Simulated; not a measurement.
## Bands by layer and vacuum level of monolayer SnO, strain +3 %

How far below the vacuum do the levels of monolayer SnO, strain +3 % lie, and where along the normal do they sit? Spin–orbit coupling is left out of the bands unless a step names it.

Program: an electronic-structure code. Level of theory: DFT, PBEsol, plane-wave PAW, scalar-relativistic; PAW set soft_1. Results are calculated unless marked as measured.

### Step 1. The structure

The cell holds 4 atoms: 2 Sn and 2 O. Cell: a = 3.913 Å, b = 3.913 Å, c = 17.736 Å, α = 90.0°, β = 90.0°, γ = 82.3°. It derives from SnO. How the cell was made: sheets cut from a layered crystal; 1 sheet; biaxial strain (%): 3. Regions: L1, 1 atom (1 Sn); L2, 2 atoms (2 O); L3, 1 atom (1 Sn). Vacuum lies along c.

### Step 2. Relaxation

Levels and vacuum steps follow bond lengths, so the atoms are relaxed first. A dispersion term is on.

File input.yaml:

```yaml
crystal:
  lattice:
    - [3.912590272, 0.0, 0.0]
    - [0.523211606, 3.8774491944, 0.0]
    - [0.0, 0.0, 17.73552]
  atoms:
    - { symbol: Sn, position: [0.0, 0.0, 0.577119814] }
    - { symbol: O, position: [0.93, 0.57, 0.501880971] }
    - { symbol: O, position: [0.57, 0.93, 0.501880971] }
    - { symbol: Sn, position: [0.559, 0.559, 0.422880186] }
kpoints:
  mp_grid: { grid: [6, 6, 1] }
scf:
  occupations: { method: fermi_dirac, width: 0.02 }
  n_extra_bands: 8
hamiltonian:
  xc: pbesol
  pseudopotentials: { kind: paw, paw: { folder: soft_1 }, xc_functional: pbe }
  dispersion: d3bj
output:
  forces: true
  write_potential: true
  volumetric_format: []
relax:
  f_tol: 0.03
  max_steps: 45
```

Command:

```console
$ dft run input.yaml --threads 4 --pin off --max-ram 11264MiB --backend cpu --events-out ev --progress --plain --runs-dir out
```

Numbers of over 12 decimals in the logs are rounded to 6 here.

What it wrote:

```text
scf.n_extra_bands = 8 over 20 filled bands (N_el = 40.0): the run solves 28 bands
Engine: dft, aarch64-unknown-linux-gnu
Pseudopotentials: kind: paw
Pseudopotential: Sn, paw, valence charge 14, recommended cutoff 420 eV (normal), soft_1/Sn.paw
Pseudopotential: O, paw, valence charge 6, recommended cutoff 420 eV (normal), soft_1/O.paw
Functional definition: PBEsol
  exchange = pbesol_x
  correlation = pbesol_c
Crystal: 4 atoms, lattice volume = 269.063 Å³
Basis set: ecut = 420 eV, 5315 PW (Γ), exchange–correlation on 54×54×240 points (8 copies of the dense FFT grid, shifted against one another)
Bands: 28, of which v1, the nominal top of the filled ones, is band 20 counted from 1 (19 counted from 0)
Symmetry: 2 space group operations
Space group: Cm (ITA 8), of the structure as read, at distance tolerance 6.5e-5 Å
k-points: 13 of 36 (time reversal used)
Non-local potential: Sn, projectors of the file, l = 0: 2, l = 1: 2, l = 2: 2, l = 3: 1
Non-local potential: O, projectors of the file, l = 0: 2, l = 1: 2, l = 2: 1
PAW form: soft (Blöchl's): semilocal exchange-correlation on the pseudo side does not see the compensation charge
PAW frozen core: Sn, regenerated for the run's functional, and the local potential with it (the file was generated under x = pbe(κ = 0.804, μ = 0.219515), c = pbe(β = 0.066725))
PAW frozen core: O, regenerated for the run's functional, and the local potential with it (the file was generated under x = pbe(κ = 0.804, μ = 0.219515), c = pbe(β = 0.066725))
PAW one-centre angular grid: Sn, 590 points (default); XC on 64 Gauss nodes
PAW one-centre angular grid: O, 110 points (default); XC on 64 Gauss nodes
Initial density: superposition of atomic densities (neutral atoms: chi_scale 0, normalization atom)
Initial wavefunctions: pseudopotential atomic-orbital guess
Functional: x = pbesol(κ = 0.804, μ = 0.123457), c = pbesol(β = 0.046)
SCF iter   1: F=—  HF=-13023.269296 eV  |F-HF|=—  |Δ(HF+E_count)|=         —  Δρ=7.78e-2  dr2=2.30e1  ethr=3.10e-3  ⟨swp⟩=7.1  Hψ=1831  notcnv=0
preconditioner: auto → Resta (q_TF=auto, 1.986 Å⁻¹)  ε∞=1.6  [insulator: Δε(μ)=3.388 eV  Ē_g=18.913 eV  σ=0.020 eV  W_gap=1.00  n_scr=38 (ndim 8)  ℏωp=14.3 eV  f_vac=0.620  D(μ)=0.00/eV (n_scr^D=0)  ε∞_Penn≈1.6  vacuum switching on, ρ_ref=2.6e-2 e/Å³]
SCF iter   2: F=—  HF=-13024.466583 eV  |F-HF|=—  |Δ(HF+E_count)|=    1.20e0  Δρ=1.19e-1  dr2=5.23e1  ethr=3.10e-3  ⟨swp⟩=4.1  Hψ=1070  notcnv=0  defer=28  recentre
preconditioner: auto → LDOS  [metal: Δε(μ)=0.018 eV  Ē_g=17.334 eV  σ=0.020 eV  W_gap=0.22  n_scr=38 (ndim 8)  ℏωp=14.3 eV  f_vac=0.636  D(μ)=6.37/eV (n_scr^D=38)  β→1.0]
SCF iter   3: F=—  HF=-13018.849338 eV  |F-HF|=—  |Δ(HF+E_count)|=    5.62e0  Δρ=2.75e-2  dr2=3.84e0  ethr=3.10e-3  ⟨swp⟩=4.3  Hψ=981  notcnv=0  defer=35
SCF iter   4: F=—  HF=-13018.158405 eV  |F-HF|=—  |Δ(HF+E_count)|=   6.91e-1  Δρ=4.59e-3  dr2=7.83e-2  ethr=3.10e-3  ⟨swp⟩=2.9  Hψ=615  notcnv=0  defer=38
SCF iter   5: F=—  HF=-13018.166613 eV  |F-HF|=—  |Δ(HF+E_count)|=   8.21e-3  Δρ=4.63e-3  dr2=1.27e-1  ethr=1.96e-4  ⟨swp⟩=2.6  Hψ=545  notcnv=0  defer=36
SCF iter   6: F=—  HF=-13018.150774 eV  |F-HF|=—  |Δ(HF+E_count)|=   1.58e-2  Δρ=5.39e-4  dr2=5.09e-4  ethr=1.96e-4  ⟨swp⟩=2.7  Hψ=449  notcnv=0  defer=36
SCF iter   7: F=—  HF=-13018.151002 eV  |F-HF|=—  |Δ(HF+E_count)|=   2.28e-4  Δρ=1.49e-4  dr2=8.54e-5  ethr=1.27e-6  ⟨swp⟩=2.8  Hψ=747  notcnv=0  defer=36
SCF iter   8: F=—  HF=-13018.151018 eV  |F-HF|=—  |Δ(HF+E_count)|=   1.60e-5  Δρ=7.60e-5  dr2=3.70e-5  ethr=5.63e-8  ⟨swp⟩=13.0  Hψ=3254  notcnv=0
SCF iter   9: F=-13018.151013 eV  HF=-13018.151016 eV  |F-HF|=2.82e-6  |Δ(HF+E_count)|=   2.39e-6  Δρ=2.55e-5  dr2=3.95e-6  ethr=5.63e-8  ⟨swp⟩=12.2  Hψ=2661  notcnv=0
SCF 1 converged in 9 iterations: F = -13018.151013 eV  dr2 = 3.95e-6
  greatest PAW one-centre occupation: 0.993 electrons in one spin orbital (limit 2), on the Sn atom at site 0 (counted from 0), in its partial waves of l = 2
relax step   1: F+E_penalty+E_count = -13018.15101299 eV  Δ(F+E_penalty+E_count) = +0.000e0 eV  max|allowed force component| = 5.991e0 eV/Å  Δτ_max = 0.0000 Å  (9 SCF iters, dr2 threshold 2.25e-5 eV, accepted)
Initial density: handed on by an earlier stage of this run
Initial wavefunctions: those handed on with the density
iter 1 solved again at ethr=1.05e-3 eV; its pass at ethr=3.10e-3 eV (dr2=4.21e-1 eV) is discarded
SCF iter   1: F=—  HF=-13020.817868 eV  |F-HF|=—  |Δ(HF+E_count)|=         —  Δρ=1.20e-2  dr2=4.21e-1  ethr=1.05e-3  ⟨swp⟩=1.0  Hψ=2036  notcnv=0  defer=21
preconditioner: auto → Resta (q_TF=auto, 1.986 Å⁻¹)  ε∞=1.6  [insulator: Δε(μ)=2.505 eV  Ē_g=18.383 eV  σ=0.020 eV  W_gap=1.00  n_scr=38 (ndim 8)  ℏωp=14.3 eV  f_vac=0.662  D(μ)=0.00/eV (n_scr^D=0)  ε∞_Penn≈1.6  vacuum switching on, ρ_ref=2.5e-2 e/Å³]
SCF iter   2: F=—  HF=-13020.687261 eV  |F-HF|=—  |Δ(HF+E_count)|=   1.31e-1  Δρ=4.74e-3  dr2=5.64e-2  ethr=1.05e-3  ⟨swp⟩=2.4  Hψ=501  notcnv=0  defer=21
SCF iter   3: F=—  HF=-13020.682556 eV  |F-HF|=—  |Δ(HF+E_count)|=   4.70e-3  Δρ=3.31e-3  dr2=2.78e-2  ethr=1.41e-4  ⟨swp⟩=4.1  Hψ=809  notcnv=0  defer=38
SCF iter   4: F=—  HF=-13020.678606 eV  |F-HF|=—  |Δ(HF+E_count)|=   3.95e-3  Δρ=1.37e-3  dr2=3.44e-3  ethr=6.96e-5  ⟨swp⟩=2.1  Hψ=533  notcnv=0  defer=38
SCF iter   5: F=—  HF=-13020.678417 eV  |F-HF|=—  |Δ(HF+E_count)|=   1.89e-4  Δρ=3.87e-4  dr2=5.36e-4  ethr=8.60e-6  ⟨swp⟩=2.0  Hψ=509  notcnv=0  defer=38
SCF iter   6: F=—  HF=-13020.678385 eV  |F-HF|=—  |Δ(HF+E_count)|=   3.15e-5  Δρ=1.04e-4  dr2=2.14e-5  ethr=2.50e-7  ⟨swp⟩=12.3  Hψ=3199  notcnv=0
SCF iter   7: F=-13020.678397 eV  HF=-13020.678397 eV  |F-HF|=1.03e-7  |Δ(HF+E_count)|=   1.16e-5  Δρ=2.22e-5  dr2=1.56e-6  ethr=5.35e-8  ⟨swp⟩=12.5  Hψ=2839  notcnv=0
SCF 2 converged in 7 iterations: F = -13020.678397 eV  dr2 = 1.56e-6
  Residual-converged pass: ⟨swp⟩=1.0  Hψ=416  notcnv=0  max |occ|·‖R‖ = 7.0e-9 eV (tolerance 1.0e-8 eV)  dr2=1.56e-6  dr2_onsite=1.11e-7  max |Δocc| = 0.0e0
  greatest PAW one-centre occupation: 0.994 electrons in one spin orbital (limit 2), on the Sn atom at site 0 (counted from 0), in its partial waves of l = 2
relax step   2: F+E_penalty+E_count = -13020.67839682 eV  Δ(F+E_penalty+E_count) = -2.527e0 eV  max|allowed force component| = 2.388e0 eV/Å  Δτ_max = 0.1987 Å  (7 SCF iters, dr2 threshold 1.00e-4 eV, accepted)
iter 1 solved again at ethr=9.61e-4 eV; its pass at ethr=3.10e-3 eV (dr2=3.84e-1 eV) is discarded
SCF iter   1: F=—  HF=-13021.374833 eV  |F-HF|=—  |Δ(HF+E_count)|=         —  Δρ=9.50e-3  dr2=3.82e-1  ethr=9.61e-4  ⟨swp⟩=1.1  Hψ=1909  notcnv=0  defer=22
preconditioner: auto → Resta (q_TF=auto, 1.986 Å⁻¹)  ε∞=1.6  [insulator: Δε(μ)=2.483 eV  Ē_g=18.570 eV  σ=0.020 eV  W_gap=1.00  n_scr=38 (ndim 8)  ℏωp=14.3 eV  f_vac=0.669  D(μ)=0.00/eV (n_scr^D=0)  ε∞_Penn≈1.6  vacuum switching on, ρ_ref=2.5e-2 e/Å³]
SCF iter   2: F=—  HF=-13021.246544 eV  |F-HF|=—  |Δ(HF+E_count)|=   1.28e-1  Δρ=4.20e-3  dr2=4.07e-2  ethr=9.54e-4  ⟨swp⟩=2.9  Hψ=518  notcnv=0  defer=23
SCF iter   3: F=—  HF=-13021.237728 eV  |F-HF|=—  |Δ(HF+E_count)|=   8.82e-3  Δρ=1.70e-3  dr2=1.05e-2  ethr=1.02e-4  ⟨swp⟩=2.6  Hψ=567  notcnv=0  defer=34
SCF iter   4: F=—  HF=-13021.235775 eV  |F-HF|=—  |Δ(HF+E_count)|=   1.95e-3  Δρ=7.75e-4  dr2=1.28e-3  ethr=2.63e-5  ⟨swp⟩=2.3  Hψ=527  notcnv=0  defer=34
SCF iter   5: F=—  HF=-13021.235692 eV  |F-HF|=—  |Δ(HF+E_count)|=   8.36e-5  Δρ=3.72e-4  dr2=3.55e-4  ethr=3.19e-6  ⟨swp⟩=2.3  Hψ=586  notcnv=0  defer=34
SCF iter   6: F=-13021.235644 eV  HF=-13021.235639 eV  |F-HF|=5.23e-6  |Δ(HF+E_count)|=   5.34e-5  Δρ=9.22e-5  dr2=1.09e-5  ethr=2.50e-7  ⟨swp⟩=11.9  Hψ=3322  notcnv=0
SCF 3 converged in 6 iterations: F = -13021.235644 eV  dr2 = 1.09e-5
relax step   3: F+E_penalty+E_count = -13021.23564373 eV  Δ(F+E_penalty+E_count) = -5.572e-1 eV  max|allowed force component| = 5.446e-1 eV/Å  Δτ_max = 0.1956 Å  (6 SCF iters, dr2 threshold 1.00e-4 eV, accepted)
iter 1 solved again at ethr=1.06e-4 eV; its pass at ethr=3.10e-3 eV (dr2=4.22e-2 eV) is discarded
SCF iter   1: F=—  HF=-13021.316552 eV  |F-HF|=—  |Δ(HF+E_count)|=         —  Δρ=4.14e-3  dr2=4.26e-2  ethr=1.06e-4  ⟨swp⟩=2.0  Hψ=1739  notcnv=0  defer=36
preconditioner: auto → Resta (q_TF=auto, 1.986 Å⁻¹)  ε∞=1.6  [insulator: Δε(μ)=2.449 eV  Ē_g=18.551 eV  σ=0.020 eV  W_gap=1.00  n_scr=38 (ndim 8)  ℏωp=14.3 eV  f_vac=0.666  D(μ)=0.00/eV (n_scr^D=0)  ε∞_Penn≈1.6  vacuum switching on, ρ_ref=2.5e-2 e/Å³]
SCF iter   2: F=—  HF=-13021.305179 eV  |F-HF|=—  |Δ(HF+E_count)|=   1.14e-2  Δρ=1.88e-3  dr2=6.42e-3  ethr=1.06e-4  ⟨swp⟩=2.1  Hψ=495  notcnv=0  defer=36
SCF iter   3: F=—  HF=-13021.304728 eV  |F-HF|=—  |Δ(HF+E_count)|=   4.51e-4  Δρ=5.17e-4  dr2=1.60e-3  ethr=1.60e-5  ⟨swp⟩=2.0  Hψ=517  notcnv=0  defer=36
SCF iter   4: F=—  HF=-13021.304473 eV  |F-HF|=—  |Δ(HF+E_count)|=   2.55e-4  Δρ=2.14e-4  dr2=8.46e-5  ethr=3.99e-6  ⟨swp⟩=2.8  Hψ=607  notcnv=0  defer=36
SCF iter   5: F=-13021.304483 eV  HF=-13021.304487 eV  |F-HF|=4.27e-6  |Δ(HF+E_count)|=   1.49e-5  Δρ=6.82e-5  dr2=9.47e-6  ethr=4.63e-8  ⟨swp⟩=13.5  Hψ=3526  notcnv=0
SCF 4 converged in 5 iterations: F = -13021.304483 eV  dr2 = 9.47e-6
relax step   4: F+E_penalty+E_count = -13021.30448318 eV  Δ(F+E_penalty+E_count) = -6.884e-2 eV  max|allowed force component| = 9.424e-3 eV/Å  Δτ_max = 0.1581 Å  (5 SCF iters, dr2 threshold 1.85e-5 eV, accepted)
iter 1 solved again at ethr=2.38e-8 eV; its pass at ethr=3.10e-3 eV (dr2=9.51e-6 eV) is discarded
SCF iter   1: F=—  HF=-13021.304517 eV  |F-HF|=—  |Δ(HF+E_count)|=         —  Δρ=6.83e-5  dr2=9.52e-6  ethr=2.38e-8  ⟨swp⟩=1.0  Hψ=1040  notcnv=0  defer=36
preconditioner: auto → Resta (q_TF=auto, 1.986 Å⁻¹)  ε∞=1.6  [insulator: Δε(μ)=2.454 eV  Ē_g=18.558 eV  σ=0.020 eV  W_gap=1.00  n_scr=38 (ndim 8)  ℏωp=14.3 eV  f_vac=0.666  D(μ)=0.00/eV (n_scr^D=0)  ε∞_Penn≈1.6  vacuum switching on, ρ_ref=2.5e-2 e/Å³]
SCF iter   2: F=—  HF=-13021.304489 eV  |F-HF|=—  |Δ(HF+E_count)|=   2.80e-5  Δρ=4.90e-5  dr2=6.04e-6  ethr=2.38e-8  ⟨swp⟩=2.0  Hψ=454  notcnv=0  defer=36
SCF iter   3: F=—  HF=-13021.304488 eV  |F-HF|=—  |Δ(HF+E_count)|=   7.89e-7  Δρ=2.03e-5  dr2=5.65e-7  ethr=1.51e-8  ⟨swp⟩=2.0  Hψ=417  notcnv=0  defer=36
SCF iter   4: F=-13021.304488 eV  HF=-13021.304488 eV  |F-HF|=3.52e-9  |Δ(HF+E_count)|=   4.79e-7  Δρ=2.66e-6  dr2=2.37e-8  ethr=2.50e-10  ⟨swp⟩=8.8  Hψ=2614  notcnv=0
SCF 5 converged in 4 iterations: F = -13021.304488 eV  dr2 = 2.37e-8
relax step   5: F+E_penalty+E_count = -13021.30448826 eV  Δ(F+E_penalty+E_count) = -5.078e-6 eV  max|allowed force component| = 9.667e-3 eV/Å  Δτ_max = 0.0000 Å  (4 SCF iters, accepted)
NSCF: frozen V_eff on 13 k-points
the band table was solved once a step of the walk had ended and its energy, with any forces and stress, was formed, with the checks that follow a solve (2295 applications of the Hamiltonian). They found nothing against the state; the energy, forces and stress were not computed again (output.eigenvalues in the input reference)
WARN: The output density's exchange-correlation potential varies sharply where the density is thin. Do not read a vacuum level from v_tot or v_xc, or from such a field of the output density. On a cell that repeats whose density bears no net charge and no dipole along the vacuum's axis use v_es (v_loc + v_h of the components); under efield.dipole_correction with no amplitude use v_es + v_field, which holds any externa [...]
SCF converged after 4 iterations
Free energy (F): -13021.304488 eV
Harris-Foulkes:  -13021.304488 eV  (|F-HF|=3.52e-9)
Internal energy: -13021.304488 eV  (E = F + TS)
E sigma→0 (E₀):  -13021.304488 eV
Fermi energy:    -0.311206 eV
--- Per-component energies (eV) ---
  E_band       = -592.957036
  E_kinetic    = 669.210140
  E_local      = -20692.725886  (includes V_loc(G=0)·N_el)
  E_nonlocal   = 399.442854
  E_hartree    = 10050.911434
  E_xc         = -389.615949
  E_vxc        = -340.402715  (∫ρ·V_xc dr)
  E_paw        = -8903.682600  (= ΣΔE_a)
  E_vpaw       = -730.304322  (= ΣTr[D̂ρ^β])
  E_aug_tail   = 0.002092  (compensation charges beyond the density's cutoff)
  E_ewald      = 5844.930606
  E_disp       = -0.417434  (pairwise vdW)
  E_core_change = 0.640255  (= ΣΔE_core)
  E_smearing   = -0.000000  (= −TS)
  E_closure    = 0.000000  (closes the sum)
  Σ components = -13021.304488   (vs F -13021.304488, Δ=0.00e0)
--- Forces (eV/Å), atoms counted from 1 ---
  atom   1  Sn    -0.00167504    -0.00146419     0.00895279
  atom   2  O      0.00341230     0.00754927    -0.00475022
  atom   3  O      0.00793777     0.00237212    -0.00475022
  atom   4  Sn    -0.00966394    -0.00844750     0.00051053
  max |Σ_I F_I| component: 3.71e-5 eV/Å
--- Band table (eV; the first three rows and the last of 13) ---
  k-point 0: bands = [... 16 lower, -4.3660, -3.6716, -2.6214, -1.6266, 0.9354, 1.0601, 3.4988, 3.5156, ... 4 higher]
  k-point 1: bands = [... 16 lower, -4.1416, -3.9147, -2.8147, -1.6103, 1.5216, 1.6195, 2.7642, 3.8397, ... 4 higher]
  k-point 2: bands = [... 16 lower, -4.5809, -4.1950, -2.8003, -1.6974, 1.7722, 2.1219, 2.7982, 3.3617, ... 4 higher]
  k-point 12: bands = [... 16 lower, -3.3603, -2.7522, -2.1947, -2.1321, 1.3847, 1.3921, 3.4341, 3.7782, ... 4 higher]
--- Relaxed structure (5 steps of the walk, 5 accepted, 0 SCFs on fresh bases) ---
  F+E_penalty+E_count = -13021.30448826 eV   max|allowed force component| = 9.667e-3 eV/Å
  atoms:
    - { symbol: Sn, position: [0.014777, 0.014777, 0.564715] }
    - { symbol: O, position: [1.014490, 0.514329, 0.500952] }
    - { symbol: O, position: [0.514329, 1.014490, 0.500952] }
    - { symbol: Sn, position: [0.515403, 0.515403, 0.437143] }
```

The job ended after 11 s (4 threads of Arm Neoverse V1, shared host; peak memory 0.52 GiB).

Relaxation path:

| step | energy less that of the first step (eV) | largest force component (eV/Å) |
| --- | --- | --- |
| 1 | 0.0000 | 5.9914 |
| 2 | -2.5274 | 2.3877 |
| 3 | -3.0846 | 0.5446 |
| 4 | -3.1535 | 0.0094 |
| 5 | -3.1535 | 0.0097 |

Forces are held to the 2 operations that the run works with; a distortion that breaks them can't arise in this run.

The atoms that moved most (Å):

| atom | dx | dy | dz | length |
| --- | --- | --- | --- | --- |
| O3 | -0.174 | 0.328 | -0.016 | 0.371 |
| O2 | 0.301 | -0.216 | -0.016 | 0.371 |
| Sn4 | -0.193 | -0.169 | 0.253 | 0.360 |
| Sn1 | 0.066 | 0.057 | -0.220 | 0.237 |

Final coordinates:

```xyz
4
Lattice="3.9126 0.0000 0.0000 0.5232 3.8774 0.0000 0.0000 0.0000 17.7355" Properties=species:S:1:pos:R:3
Sn    0.0655    0.0573   10.0155
O     4.2384    1.9943    8.8846
O     2.5432    3.9336    8.8846
Sn    2.2862    1.9985    7.7530
```

This step gave:

```yaml
free_energy: -13021.3045 eV
fermi_energy: -0.3112 eV
symmetry_operations: 2
gap_on_the_k_mesh: 2.453 eV
ionisation_potential_upper_face: 5.221 eV
upper_vacuum_level_less_the_lowest_empty_level_kohn_sham_affinity: 2.768 eV
ionisation_potential_lower_face: 5.221 eV
```

The relaxation ends 788 meV an atom lower, with a largest force component of 0.0097 eV/Å.

### Step 3. Layer-resolved bands, DOS and potential

The main run: bands along the zone's path, the projected DOS and the planar potential.

File input.yaml:

```yaml
crystal:
  lattice:
    - [3.9125902722, 0.0, 0.0]
    - [0.523211606, 3.8774491942, 0.0]
    - [0.0, 0.0, 17.73552]
  atoms:
    - { symbol: Sn, position: [0.0147771216, 0.0147771216, 0.5647154461] }
    - { symbol: O, position: [1.0144900417, 0.5143294102, 0.5009518746] }
    - { symbol: O, position: [0.5143294102, 1.0144900417, 0.5009518746] }
    - { symbol: Sn, position: [0.5154034265, 0.5154034265, 0.4371427466] }
kpoints:
  mp_grid: { grid: [8, 8, 1] }
scf:
  occupations: { method: fermi_dirac, width: 0.02 }
  n_extra_bands: 8
hamiltonian:
  xc: pbesol
  pseudopotentials: { kind: paw, paw: { folder: soft_1 }, xc_functional: pbe }
output:
  forces: true
  write_potential: true
  volumetric_format: []
  dos:
    projected: true
    de: 0.05
    e_range: [-30, 12]
    method: { smearing: { sigma: 0.12, scheme: gaussian } }
  eigenstates:
    kpoints:
      - [0.5, 0.0, 0.0]
      - [0.45833333, 0.0, 0.0]
      - [0.41666667, 0.0, 0.0]
      - [0.375, 0.0, 0.0]
      - [0.33333333, 0.0, 0.0]
      - [0.29166667, 0.0, 0.0]
      # [... 38 more points ...]
      - [0.05555556, -0.05555556, 0.0]
      - [0.02777778, -0.02777778, 0.0]
    e_range: [-8.0, 6.0]
    unfold:
      supercell_matrix: [[1, 0, 0], [0, 1, 0], [0, 0, 1]]
      layers:
        axis: 3
        edges: [0.211607, 0.453095, 0.467099, 0.53476, 0.547978, 0.790251]
```

What it wrote:

```text
[...]
Crystal: 4 atoms, lattice volume = 269.063 Å³
Basis set: ecut = 420 eV, 5315 PW (Γ), exchange–correlation on 54×54×240 points (8 copies of the dense FFT grid, shifted against one another)
Bands: 28, of which v1, the nominal top of the filled ones, is band 20 counted from 1 (19 counted from 0)
Symmetry: 2 space group operations
[...]
k-points: 21 of 64 (time reversal used)
[...]
SCF iter   1: F=—  HF=-13024.644536 eV  |F-HF|=—  |Δ(HF+E_count)|=         —  Δρ=6.74e-2  dr2=1.52e1  ethr=3.10e-3  ⟨swp⟩=7.9  Hψ=3052  notcnv=0
[...]
SCF iter  10: F=-13020.887026 eV  HF=-13020.887026 eV  |F-HF|=1.17e-8  |Δ(HF+E_count)|=   1.29e-8  Δρ=2.52e-6  dr2=2.08e-8  ethr=2.50e-10  ⟨swp⟩=20.0  Hψ=5609  notcnv=0
SCF 1 converged in 10 iterations: F = -13020.887026 eV  dr2 = 2.08e-8
[...]
NSCF: frozen V_eff on 46 k-points
[...]
SCF converged after 10 iterations
Free energy (F): -13020.887026 eV
[...]
Internal energy: -13020.887026 eV  (E = F + TS)
E sigma→0 (E₀):  -13020.887026 eV
Fermi energy:    -0.289970 eV
[...]
--- Forces (eV/Å), atoms counted from 1 ---
  atom   1  Sn    -0.00164198    -0.00143530     0.03115756
  atom   2  O      0.00342214     0.00754558    -0.00466127
  atom   3  O      0.00793544     0.00238237    -0.00466127
  atom   4  Sn    -0.00971534    -0.00849243    -0.02187317
  max |Σ_I F_I| component: 3.82e-5 eV/Å
--- Band table (eV; the first three rows and the last of 21) ---
  k-point 0: bands = [... 16 lower, -4.3659, -3.6716, -2.6213, -1.6266, 0.9354, 1.0601, 3.4987, 3.5156, ... 4 higher]
  k-point 1: bands = [... 16 lower, -4.2170, -3.8091, -2.7421, -1.6144, 1.2830, 1.3926, 3.0383, 3.7114, ... 4 higher]
  k-point 2: bands = [... 16 lower, -4.2087, -4.0565, -2.9098, -1.6229, 2.0131, 2.0882, 2.3237, 3.5196, ... 4 higher]
  k-point 20: bands = [... 16 lower, -3.3602, -2.7522, -2.1946, -2.1321, 1.3847, 1.3921, 3.4341, 3.7782, ... 4 higher]
```

Elapsed: 14 s, on 4 threads; peak memory 0.62 GiB.

Reading the cycles: dr2 is the Hartree energy of the density residual (eV), the measure of convergence; HF is the Harris–Foulkes estimate of the energy, which meets the free energy F at convergence.

This step gave:

| Property | Result |
| --- | --- |
| free energy | -13020.8870 eV |
| Fermi energy | -0.2900 eV |
| gap on the k-mesh | 2.484 eV |
| zero of energy | valence-band maximum |
| share of occupied states in no projected shell | 0.0031 of the occupied states in the window |
| ionisation potential, upper face | 5.212 eV |
| ionisation potential, lower face | 5.212 eV |
| gap on the path | 2.444 eV |

[end of part 1 of 3]

[Logs are printed without paths, hosts, clocks, repeated set-up lines and the standing remarks that a program may print on its own settings, such as how far it seeks lower states.]

[Hosts, paths, dates, database ids (printed as entryN), source tags and the programs' standing remarks are cut or masked in the printed files.]

[Maps of the electrostatic potential energy from the program leave out the sawtooth potential of an applied field or a dipole correction, so their vacuum need not be flat; work functions include it.]
